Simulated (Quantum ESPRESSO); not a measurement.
Some values are withheld and marked by numbers in brackets.

```
! title: Bands by layer and vacuum level of monolayer T-SnSe2, strain +4 %
! method: DFT, PBEsol, plane waves, ultrasoft GBRV pseudopotentials, scalar-relativistic
! program: Quantum ESPRESSO 7.5
! settings of one run: cutoff 544.2 eV, 12×12×1 k-mesh, fd occupations, smearing width 0.02 eV, gbrv-pbesol-1.5, 21 bands, spectral half width 0.05 eV, supercell matrix ([1, 0, 0], [0, 1, 0], [0, 0, 1]), weights of the smooth orbitals' plane-wave coefficients, renormalised
! notes: Spin–orbit coupling is left out, which matters for the heavy atoms here. The affinity uses the Kohn–Sham gap, which is too small, so the true affinity is lower and the true ionisation potential usually higher.
! ionisation potential: [1]
! electron affinity (Kohn–Sham): [2]
CELL_PARAMETERS angstrom
3.96344 0.00000 0.00000
-1.98172 3.43244 0.00000
0.00000 0.00000 18.05573
ATOMIC_POSITIONS crystal
Se 0.33333 0.66667 0.58462
Sn 0.00000 0.00000 0.50000
Se 0.66667 0.33333 0.41538
```

**Question.** What are the withheld values?

[1] ionisation potential (SnSe2): 6.34 eV. The valence top of monolayer T-SnSe2, strain +4 % lies 6.34 eV below the vacuum and the lowest empty level 5.44 eV.
[2] electron affinity (Kohn–Sham) (SnSe2): 5.44 eV. The valence top of monolayer T-SnSe2, strain +4 % lies 6.34 eV below the vacuum and the lowest empty level 5.44 eV.

Wall times in the study that this comes from, which may hold more runs than are used here (SnSe2, 3 atoms, cutoff 544.2 eV), on shared hosts:

| program | run | level | k-mesh | hardware | wall time |
| --- | --- | --- | --- | --- | --- |
| Quantum ESPRESSO's pw.x | SCF | PBEsol | 12×12×6 | 4 MPI ranks of Arm Neoverse V1 | 23 s |
| Quantum ESPRESSO's projwfc.x | projections | PBEsol | 12×12×6 | 4 MPI ranks of Arm Neoverse V1 | 1.4 s |
| Quantum ESPRESSO's pw.x | relaxation of atoms | PBEsol+D3(BJ) | 6×6×1 | 4 MPI ranks of Arm Neoverse V1 | 15 s |
| Quantum ESPRESSO's pw.x | SCF | PBEsol | 12×12×1 | 4 MPI ranks of Arm Neoverse V1 | 26 s |
| Quantum ESPRESSO's pp.x and average.x | post-processing | PBEsol | 12×12×1 | 1 thread of Arm Neoverse V1 | 1.9 s |
| Quantum ESPRESSO's pw.x | bands at fixed density | PBEsol | – | 4 MPI ranks of Arm Neoverse V1 | 48 s |

Each time is that of one step. Some steps read the files of earlier runs, which need not all be listed here.

[Logs are printed without paths, hosts, clocks, repeated set-up lines and the standing remarks that a program may print on its own settings, such as how far it seeks lower states.]

[Hosts, paths, dates, database ids (printed as entryN), source tags and the programs' standing remarks are cut or masked in the printed files.]

[Maps of the electrostatic potential energy from the unnamed code leave out the sawtooth potential of an applied field or a dipole correction, so their vacuum need not be flat; work functions include it.]
